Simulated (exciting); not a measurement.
## Electron–core-hole interaction in the Cl K spectrum of Li5NCl2

How far do the exchange and direct terms reshape the Cl K edge of Li5NCl2?

Program: exciting sodium. Level of theory: X-ray absorption, core-level Bethe-Salpeter equation, exchange and statically screened direct term, Tamm-Dancoff, all-electron LAPW+lo LDA. Results are calculated unless marked as measured.

## Step 1: Set-up

The structure is trigonal, space group R-3m (No. 166). The conventional cell has a = 3.615 Å, b = 3.615 Å, c = 28.452 Å, α = 90.00°, β = 90.00°, γ = 120.00°. Cl has 6 Li at 2.49 to 2.55 Å nearest. Nearest to N lie 8 Li at 1.91 to 2.10 Å. Li has 3 N at 2.10 Å and 3 Li at 2.13 Å nearest. Li has 1 N at 1.91 Å and 3 Cl at 2.49 Å nearest. Nearest to Li lie 6 Cl at 2.55 Å. Farther neighbours and most contacts between anions are not listed.

Coordinates:

```cif
data_structure
_symmetry_space_group_name_H-M 'R-3m:H'
_symmetry_Int_Tables_number 166
_cell_length_a 3.6154
_cell_length_b 3.6154
_cell_length_c 28.4521
_cell_angle_alpha 90.000
_cell_angle_beta 90.000
_cell_angle_gamma 120.000
_cell_volume 322.07
loop_
_atom_site_label
_atom_site_type_symbol
_atom_site_symmetry_multiplicity
_atom_site_Wyckoff_symbol
_atom_site_fract_x
_atom_site_fract_y
_atom_site_fract_z
_atom_site_occupancy
Cl1 Cl 6 c 0.00000 0.00000 0.78177 1
N1 N 3 a 0.00000 0.00000 0.00000 1
Li1 Li 6 c 0.33333 0.66667 0.99228 1
Li2 Li 6 c 0.33333 0.66667 0.73374 1
Li3 Li 3 b 0.66667 0.33333 0.83333 1
```

Differences between curves are given as r.m.s. difference over r.m.s. height.

## Step 2: The self-consistent potential

The species files are the program's own, with muffin-tin radii set in the input.

File input.xml:

```
<input>
  <title>Li5NCl2</title>
  <structure speciespath="." autormt="false" epslat="1.0e-5">
    <crystal>
      <basevect>3.4160175603 1.9722386581 17.9222318597</basevect>
      <basevect>-3.4160175603 1.9722386581 17.9222318597</basevect>
      <basevect>0.0000000000 -3.9444773161 17.9222318597</basevect>
    </crystal>
    <species speciesfile="Cl.xml" rmt="2.300">
      <atom coord="0.7817746800 0.7817746800 0.7817746800"/>
      <atom coord="0.2182253200 0.2182253200 0.2182253200"/>
    </species>
    <species speciesfile="N.xml" rmt="1.610">
      <atom coord="0.0000000000 0.0000000000 0.0000000000"/>
    </species>
    <species speciesfile="Li.xml" rmt="1.888">
      <atom coord="0.3256157300 0.3256157300 0.3256157300"/>
      <atom coord="0.6743842700 0.6743842700 0.6743842700"/>
      <atom coord="0.0670733400 0.0670733400 0.0670733400"/>
      <atom coord="0.9329266600 0.9329266600 0.9329266600"/>
      <atom coord="0.5000000000 0.5000000000 0.5000000000"/>
    </species>
  </structure>
  <groundstate do="fromscratch" xctype="LDA_PW" ngridk="3 3 3" rgkmax="6.5" gmaxvr="14" nempty="8" swidth="0.001" maxscl="100" epsengy="1e-5"/>
</input>
```

Run with:

```bash
> OMP_NUM_THREADS=1 mpirun -n 4 exciting
```

Numbers of over 12 decimals in the logs are rounded to 6 here.

The program printed:

```text
EXCITING SODIUM started
********************************************************************************
* Ground-state run starting from atomic densities                              *
********************************************************************************
+ Starting initialization                                                      +
[... lattice and species ...]
 Spin treatment                             :    spin-unpolarised
 Number of Bravais lattice symmetries       :      12
[...]
+ Self-consistent loop stopped                                                 +
 STATE.OUT is written
********************************************************************************
* Groundstate module stopped                                                   *
********************************************************************************
 Total time spent (seconds)                 :        82.87
- CAUTION! Warnings have been written in file WARNING.OUT !                    -
| EXCITING SODIUM stopped                                                      =
[key lines of the parts left out:]
Total energy                               :     -1012.19296057
Fermi energy                               :         0.13867569
```

Wall time 84 s (4 MPI ranks of Intel Xeon at 2.70GHz, shared host).

The warnings file holds hints only, no warning.

The mesh shows a gap of 2.07 eV. Core levels (Dirac, from the valence top):

| atom | level | energy (eV) |
| --- | --- | --- |
| Cl | 1s1/2 | -2736.6 |
| Cl | 2s1/2 | -246.7 |
| Cl | 2p1/2 | -187.7 |
| Cl | 2p3/2 | -186.0 |
| N | 1s1/2 | -370.8 |

## Step 3: A richer basis for the empty states

Each species file gets more local orbitals, built from u and its energy derivative at 0.15 Ha and u at 0.9 Ha.

input.xml is that of step 2.

File SPECIES.xml, added lines:

```
<lo l="L">  <!-- L = 0, 1, 2 -->
  <wf matchingOrder="0" trialEnergy="0.1500" searchE="false"/>
  <wf matchingOrder="1" trialEnergy="0.1500" searchE="false"/>
  <wf matchingOrder="0" trialEnergy="0.9000" searchE="false"/>
</lo>
```

Run with:

```bash
> OMP_NUM_THREADS=1 mpirun -n 4 exciting
```

The program printed:

```text
EXCITING SODIUM started
********************************************************************************
* Ground-state run starting from atomic densities                              *
********************************************************************************
+ Starting initialization                                                      +
[... lattice and species ...]
 Spin treatment                             :    spin-unpolarised
 Number of Bravais lattice symmetries       :      12
[...]
+ Self-consistent loop stopped                                                 +
 STATE.OUT is written
********************************************************************************
* Groundstate module stopped                                                   *
********************************************************************************
 Total time spent (seconds)                 :        91.34
- CAUTION! Warnings have been written in file WARNING.OUT !                    -
| EXCITING SODIUM stopped                                                      =
[key lines of the parts left out:]
Total energy                               :     -1012.19449964
Fermi energy                               :         0.13827054
```

Run time: 93 s. Hardware: 4 MPI ranks.

Against the first ground state the total energy moves by -5 meV an atom and the gap by -0.04 eV.

## Step 4: Screening, kernels and BSE for Cl atom 1

The absorber has 3 Li at 2.49 Å, 3 Li at 2.55 Å and 1 Li at 3.06 Å (7-fold, site symmetry 3m).

Edit input.xml of step 3 so:

```diff
@@ -23,3 +23,20 @@
   </structure>
-  <groundstate do="fromscratch" xctype="LDA_PW" ngridk="3 3 3" rgkmax="6.5" gmaxvr="14" nempty="8" swidth="0.001" maxscl="100" epsengy="1e-5"/>
+  <groundstate do="skip" xctype="LDA_PW" ngridk="3 3 3" rgkmax="6.5" gmaxvr="14" nempty="8" swidth="0.001" maxscl="100" epsengy="1e-5"/>
+  <xs xstype="BSE" ngridk="3 3 3" ngridq="3 3 3" vkloff="0.097 0.273 0.493" rgkmax="6.5" nempty="41" gqmax="3" lmaxapwwf="5" lmaxemat="2" broad="0.01654" tevout="true">
+    <energywindow intv="100.194 101.811" points="439"/>
+    <screening screentype="full" nempty="68"/>
+    <BSE xas="true" xasspecies="1" xasatom="1" xasedge="K" bsetype="singlet" nstlxas="1 37"/>
+    <qpointset>
+      <qpoint>0 0 0</qpoint>
+    </qpointset>
+    <plan>
+      <doonly task="xsgeneigvec"/>
+      <doonly task="writepmatxs"/>
+      <doonly task="scrgeneigvec"/>
+      <doonly task="scrwritepmat"/>
+      <doonly task="screen"/>
+      <doonly task="scrcoulint"/>
+      <doonly task="exccoulint"/>
+    </plan>
+  </xs>
 </input>
```

File input.xml for the last start (plan only):

```
  <plan>
    <doonly task="bse"/>
  </plan>
```

Run with:

```bash
> OMP_NUM_THREADS=1 mpirun -n 4 exciting
> OMP_NUM_THREADS=4 exciting
```

The program printed:

```text
| EXCITING SODIUM started for task xsgeneigvec ( 301)                          =
One-shot GS runs for BSE calculations
One-shot GS runs for k+qmt/2 grids
Info(xsgeneigvec): Generating eigenvectors for Q-point      1
Info(xsgeneigvec): Generation of eigenvectors finished
| EXCITING SODIUM started for task writepmatxs ( 320)                          =
Info(writepmatxs): Momentum matrix elements finished
| EXCITING SODIUM started for task scrgeneigvec ( 401)                         =
One-shot GS runs for BSE calculations
One-shot GS runs for k+qmt/2 grids
[...]
Info(setup_bse_block): Setting up RR part of hamiltonian
Info(setup_bse_block): Singlet spin state
Info(bse): Diagonalizing RR Hamiltonian (TDA)
Info(bse): Invoking Lapack routine ZHEEVR
      1998 eigen solutions found in the interval:
         i1=       1 i2=    1998
Info(bse): Writing excition energies and oscillator strengths to text file.
Info(makespectrum_dist): Making spectrum using formula for coupling with time reversed AR basis.
Info(makespectrum_dist): Using formalism for vanishing momentum transfer.
Info(writederived): Writing quantities derived from the macroscopic dielectric function.
Info(bselauncher): Spectrum finished for iqmt=  1
Info(bselauncher): All done for BSE type singlet
```

It took 34 min on 4 MPI ranks.

Wall time by task: xsgeneigvec 22 s, writepmatxs 14 s, scrgeneigvec 18 s, scrwritepmat 11 s, screen 6.8 min, scrcoulint 16 min, exccoulint 10 min, bse 12 s.

The Cl K spectrum of Cl atom 1 (energy from the Kohn–Sham onset, core level to the lowest empty state found on the meshes used, 2738.43 eV; the ground-state mesh sets it, and the shifted mesh has its lowest transition 0.09 eV above it; Im ε scaled to the maximum of the singlet run; cut below the end of the band set):

| E (eV) | isotropic | ε ⊥ c | ε ∥ c |
| --- | --- | --- | --- |
| -5.0 | 0.02 | 0.02 | 0.02 |
| -4.5 | 0.03 | 0.03 | 0.03 |
| -4.0 | 0.03 | 0.03 | 0.03 |
| -3.5 | 0.04 | 0.04 | 0.04 |
| -3.0 | 0.05 | 0.05 | 0.05 |
| -2.5 | 0.08 | 0.07 | 0.08 |
| -2.0 | 0.12 | 0.12 | 0.13 |
| -1.5 | 0.21 | 0.20 | 0.21 |
| -1.0 | 0.42 | 0.43 | 0.41 |
| -0.5 | 0.85 | 0.79 | 0.98 |
| 0.0 | 0.93 | 0.83 | 1.15 |
| 0.5 | 0.95 | 0.91 | 1.03 |
| 1.0 | 0.99 | 1.09 | 0.78 |
| 1.5 | 0.85 | 0.93 | 0.67 |
| 2.0 | 0.82 | 0.85 | 0.77 |
| 2.5 | 0.70 | 0.66 | 0.78 |
| 3.0 | 0.56 | 0.55 | 0.57 |
| 3.5 | 0.42 | 0.44 | 0.38 |
| 4.0 | 0.36 | 0.39 | 0.29 |
| 4.5 | 0.29 | 0.31 | 0.25 |
| 5.0 | 0.27 | 0.29 | 0.24 |
| 5.5 | 0.27 | 0.30 | 0.22 |
| 6.0 | 0.23 | 0.26 | 0.16 |
| 6.5 | 0.20 | 0.21 | 0.17 |
| 7.0 | 0.18 | 0.16 | 0.21 |
| 7.5 | 0.16 | 0.14 | 0.19 |
| 8.0 | 0.14 | 0.13 | 0.15 |
| 8.5 | 0.13 | 0.13 | 0.14 |
| 9.0 | 0.13 | 0.14 | 0.13 |
| 9.5 | 0.14 | 0.15 | 0.14 |
| 10.0 | 0.15 | 0.16 | 0.14 |
| 10.5 | 0.14 | 0.14 | 0.15 |
| 11.0 | 0.15 | 0.15 | 0.16 |
| 11.5 | 0.15 | 0.14 | 0.16 |
| 12.0 | 0.16 | 0.16 | 0.17 |
| 12.5 | 0.19 | 0.19 | 0.19 |
| 13.0 | 0.20 | 0.19 | 0.20 |
| 13.5 | 0.20 | 0.20 | 0.21 |
| 14.0 | 0.20 | 0.21 | 0.19 |
| 14.5 | 0.21 | 0.21 | 0.20 |
| 15.0 | 0.22 | 0.22 | 0.21 |
| 15.5 | 0.19 | 0.19 | 0.19 |
| 16.0 | 0.17 | 0.16 | 0.17 |

Maxima (height): -0.2 eV (0.97), 0.9 eV (1.00) and 14.9 eV (0.22).

The Hamiltonian has 1998 rows. The lowest groups of eigenvalues and the brightest ones, on the scale above (the program counts from the shifted mesh's onset, 0.09 eV higher). Core spinors bring spin-forbidden partners, so dark means forbidden by spin or by symmetry, and the shifted mesh splits states that symmetry would keep together:

| energy (eV) | states within 10 meV | relative strength |
| --- | --- | --- |
| -1.727 | 2 | 0.068 |
| -0.971 | 2 | 0.16 |
| -0.794 | 2 | 0.076 |
| -0.607 | 2 | 0.41 |
| -0.428 | 2 | 0.70 |
| -0.302 | 2 | 1.00 |
| -0.202 | 2 | 0.33 |
| 0.839 | 4 | 0.30 |
| 1.015 | 2 | 0.42 |
| 1.041 | 2 | 0.28 |

## Step 5: Independent particles

Edit input.xml of step 4 so:

```diff
@@ -27,3 +27,3 @@
     <screening screentype="full" nempty="68"/>
-    <BSE xas="true" xasspecies="1" xasatom="1" xasedge="K" bsetype="singlet" nstlxas="1 37"/>
+    <BSE xas="true" xasspecies="1" xasatom="1" xasedge="K" bsetype="IP" nstlxas="1 37"/>
     <qpointset>
@@ -32,9 +32,3 @@
     <plan>
-      <doonly task="xsgeneigvec"/>
-      <doonly task="writepmatxs"/>
-      <doonly task="scrgeneigvec"/>
-      <doonly task="scrwritepmat"/>
-      <doonly task="screen"/>
-      <doonly task="scrcoulint"/>
-      <doonly task="exccoulint"/>
+      <doonly task="bse"/>
     </plan>
```

Run with:

```bash
> OMP_NUM_THREADS=4 exciting
```

The program printed:

```text
| EXCITING SODIUM started for task bse ( 445)                                  =
Info(bselauncher): Init time:    1.607723
Info(bselauncher): Setting up and diagonalizing BSE Hamiltonian.
Info(bselauncher): Using momentum transfer vectors from list :   1 to  1
Info(bselauncher): Distributing qmt-points over   1 processes.
Info(bselauncher): BSE type: IP
Info(bselauncher): Momentum transfer list index: iqmt=  1
Info(bselauncher): Momentum transfer: vqmtl=   0.000   0.000   0.000
Info(bse): Inspecting occupations...
Info(setranges_modxs): Number of non-reduced k-points:       27
[...]
highest unoccupied state:  54
  Opening gap with a scissor of:      0.000/H      0.000/eV
Info(select_transitions): Number of participating transitions:    1998
Info(bse): Selecting transitions...
Info(bse):bsegap (eV):  2738.519119
Info(bse): IP requested, nothing much to do
Info(bse): Writing excition energies and oscillator strengths to text file.
Info(makespectrum_dist): Making spectrum using formula for coupling with time reversed AR basis.
Info(makespectrum_dist): Using formalism for vanishing momentum transfer.
Info(writederived): Writing quantities derived from the macroscopic dielectric function.
Info(bselauncher): Spectrum finished for iqmt=  1
Info(bselauncher): All done for BSE type IP
```

Run time: 3 s. Hardware: 4 threads.

Maxima (height): 4.9 eV (0.76), 12.2 eV (0.22) and 14.3 eV (0.27). Against the singlet run the r.m.s. difference is 85 %. Moving the earlier curve by +4.1 eV leaves 31 %. The highest maximum lies at 4.9 eV (0.76), against 0.9 eV (1.00).

## Step 6: Exchange alone

Edit input.xml of step 5 so:

```diff
@@ -27,3 +27,3 @@
     <screening screentype="full" nempty="68"/>
-    <BSE xas="true" xasspecies="1" xasatom="1" xasedge="K" bsetype="IP" nstlxas="1 37"/>
+    <BSE xas="true" xasspecies="1" xasatom="1" xasedge="K" bsetype="RPA" nstlxas="1 37"/>
     <qpointset>
```

Run with:

```bash
> OMP_NUM_THREADS=4 exciting
```

The program printed:

```text
| EXCITING SODIUM started for task bse ( 445)                                  =
Info(bselauncher): Init time:    1.835686
Info(bselauncher): Setting up and diagonalizing BSE Hamiltonian.
Info(bselauncher): Using momentum transfer vectors from list :   1 to  1
Info(bselauncher): Distributing qmt-points over   1 processes.
Info(bselauncher): BSE type: RPA
Info(bselauncher): Momentum transfer list index: iqmt=  1
Info(bselauncher): Momentum transfer: vqmtl=   0.000   0.000   0.000
Info(bse): Inspecting occupations...
Info(setranges_modxs): Number of non-reduced k-points:       27
[...]
Info(setup_bse_block): Setting up RR part of hamiltonian
Info(setup_bse_block): Using RPA approximation
Info(bse): Diagonalizing RR Hamiltonian (TDA)
Info(bse): Invoking Lapack routine ZHEEVR
      1998 eigen solutions found in the interval:
         i1=       1 i2=    1998
Info(bse): Writing excition energies and oscillator strengths to text file.
Info(makespectrum_dist): Making spectrum using formula for coupling with time reversed AR basis.
Info(makespectrum_dist): Using formalism for vanishing momentum transfer.
Info(writederived): Writing quantities derived from the macroscopic dielectric function.
Info(bselauncher): Spectrum finished for iqmt=  1
Info(bselauncher): All done for BSE type RPA
```

Run time: 15 s. Hardware: 4 threads.

Maxima (height): 4.9 eV (0.76), 12.2 eV (0.22) and 14.3 eV (0.27). The spectrum is that of the independent-particle run within 1 %.

## Step 7: Direct term alone

Edit input.xml of step 6 so:

```diff
@@ -27,3 +27,3 @@
     <screening screentype="full" nempty="68"/>
-    <BSE xas="true" xasspecies="1" xasatom="1" xasedge="K" bsetype="RPA" nstlxas="1 37"/>
+    <BSE xas="true" xasspecies="1" xasatom="1" xasedge="K" bsetype="triplet" nstlxas="1 37"/>
     <qpointset>
```

Run with:

```bash
> OMP_NUM_THREADS=4 exciting
```

The program printed:

```text
| EXCITING SODIUM started for task bse ( 445)                                  =
Info(bselauncher): Init time:    1.352773
Info(bselauncher): Setting up and diagonalizing BSE Hamiltonian.
Info(bselauncher): Using momentum transfer vectors from list :   1 to  1
Info(bselauncher): Distributing qmt-points over   1 processes.
Info(bselauncher): BSE type: triplet
Info(bselauncher): Momentum transfer list index: iqmt=  1
Info(bselauncher): Momentum transfer: vqmtl=   0.000   0.000   0.000
Info(bse): Inspecting occupations...
[...]
Info(setup_bse_block): Setting up RR part of hamiltonian
Info(setup_bse_block): Triplet spin state
Info(bse): Diagonalizing RR Hamiltonian (TDA)
Info(bse): Invoking Lapack routine ZHEEVR
      1998 eigen solutions found in the interval:
         i1=       1 i2=    1998
Info(bse): Writing excition energies and oscillator strengths to text file.
Info(makespectrum_dist): Making spectrum using formula for coupling with time reversed AR basis.
Info(makespectrum_dist): Using formalism for vanishing momentum transfer.
Info(writederived): Writing quantities derived from the macroscopic dielectric function.
Info(bselauncher): Spectrum finished for iqmt=  1
Info(bselauncher): All done for BSE type triplet
```

It took 14 s on 4 threads.

Maxima (height): -0.2 eV (0.98), 0.9 eV (1.00) and 14.9 eV (0.22). The spectrum is that of the singlet run within 1 %.

## Step 8: Broadening

Changed against the first singlet run: half width (eV) from 0.45 to 0.11.

Edit input.xml of step 7 so:

```diff
@@ -24,6 +24,6 @@
   <groundstate do="skip" xctype="LDA_PW" ngridk="3 3 3" rgkmax="6.5" gmaxvr="14" nempty="8" swidth="0.001" maxscl="100" epsengy="1e-5"/>
-  <xs xstype="BSE" ngridk="3 3 3" ngridq="3 3 3" vkloff="0.097 0.273 0.493" rgkmax="6.5" nempty="41" gqmax="3" lmaxapwwf="5" lmaxemat="2" broad="0.01654" tevout="true">
-    <energywindow intv="100.194 101.811" points="439"/>
+  <xs xstype="BSE" ngridk="3 3 3" ngridq="3 3 3" vkloff="0.097 0.273 0.493" rgkmax="6.5" nempty="41" gqmax="3" lmaxapwwf="5" lmaxemat="2" broad="0.00404" tevout="true">
+    <energywindow intv="100.194 101.811" points="1199"/>
     <screening screentype="full" nempty="68"/>
-    <BSE xas="true" xasspecies="1" xasatom="1" xasedge="K" bsetype="triplet" nstlxas="1 37"/>
+    <BSE xas="true" xasspecies="1" xasatom="1" xasedge="K" bsetype="singlet" nstlxas="1 37"/>
     <qpointset>
```

Run with:

```bash
> OMP_NUM_THREADS=4 exciting
```

The program printed:

```text
| EXCITING SODIUM started for task bse ( 445)                                  =
Info(bselauncher): Init time:    1.133664
Info(bselauncher): Setting up and diagonalizing BSE Hamiltonian.
Info(bselauncher): Using momentum transfer vectors from list :   1 to  1
Info(bselauncher): Distributing qmt-points over   1 processes.
Info(bselauncher): BSE type: singlet
Info(bselauncher): Momentum transfer list index: iqmt=  1
Info(bselauncher): Momentum transfer: vqmtl=   0.000   0.000   0.000
Info(bse): Inspecting occupations...
[...]
Info(setup_bse_block): Setting up RR part of hamiltonian
Info(setup_bse_block): Singlet spin state
Info(bse): Diagonalizing RR Hamiltonian (TDA)
Info(bse): Invoking Lapack routine ZHEEVR
      1998 eigen solutions found in the interval:
         i1=       1 i2=    1998
Info(bse): Writing excition energies and oscillator strengths to text file.
Info(makespectrum_dist): Making spectrum using formula for coupling with time reversed AR basis.
Info(makespectrum_dist): Using formalism for vanishing momentum transfer.
Info(writederived): Writing quantities derived from the macroscopic dielectric function.
Info(bselauncher): Spectrum finished for iqmt=  1
Info(bselauncher): All done for BSE type singlet
```

Run time: 14 s. Hardware: 4 threads.

The spectrum differs from the singlet run by 31 % r.m.s. The highest maximum lies at -0.3 eV (1.93), against 0.9 eV (1.00). Only the width of each line changes; the area stays. A table step wider than the lines misses their tops.

| E (eV) | first run | this run |
| --- | --- | --- |
| -5.0 | 0.02 | 0.01 |
| -4.0 | 0.03 | 0.01 |
| -3.0 | 0.05 | 0.01 |
| -2.0 | 0.12 | 0.04 |
| -1.0 | 0.42 | 0.31 |
| 0.0 | 0.93 | 0.80 |
| 1.0 | 0.99 | 1.54 |
| 2.0 | 0.82 | 0.95 |
| 3.0 | 0.56 | 0.61 |
| 4.0 | 0.36 | 0.39 |
| 5.0 | 0.27 | 0.21 |
| 6.0 | 0.23 | 0.16 |
| 7.0 | 0.18 | 0.16 |
| 8.0 | 0.14 | 0.11 |
| 9.0 | 0.13 | 0.12 |
| 10.0 | 0.15 | 0.18 |
| 11.0 | 0.15 | 0.17 |
| 12.0 | 0.16 | 0.14 |
| 13.0 | 0.20 | 0.20 |
| 14.0 | 0.20 | 0.20 |
| 15.0 | 0.22 | 0.30 |
| 16.0 | 0.17 | 0.16 |

[end of part 1 of 2]

[Banner, clock and machine lines of the logs are left out without a mark of their own.]

[Logs are printed without paths, hosts, clocks, repeated set-up lines and the standing remarks that a program may print on its own settings, such as how far it seeks lower states.]

[Hosts, paths, dates, database ids (printed as entryN), source tags and the programs' standing remarks are cut or masked in the printed files.]
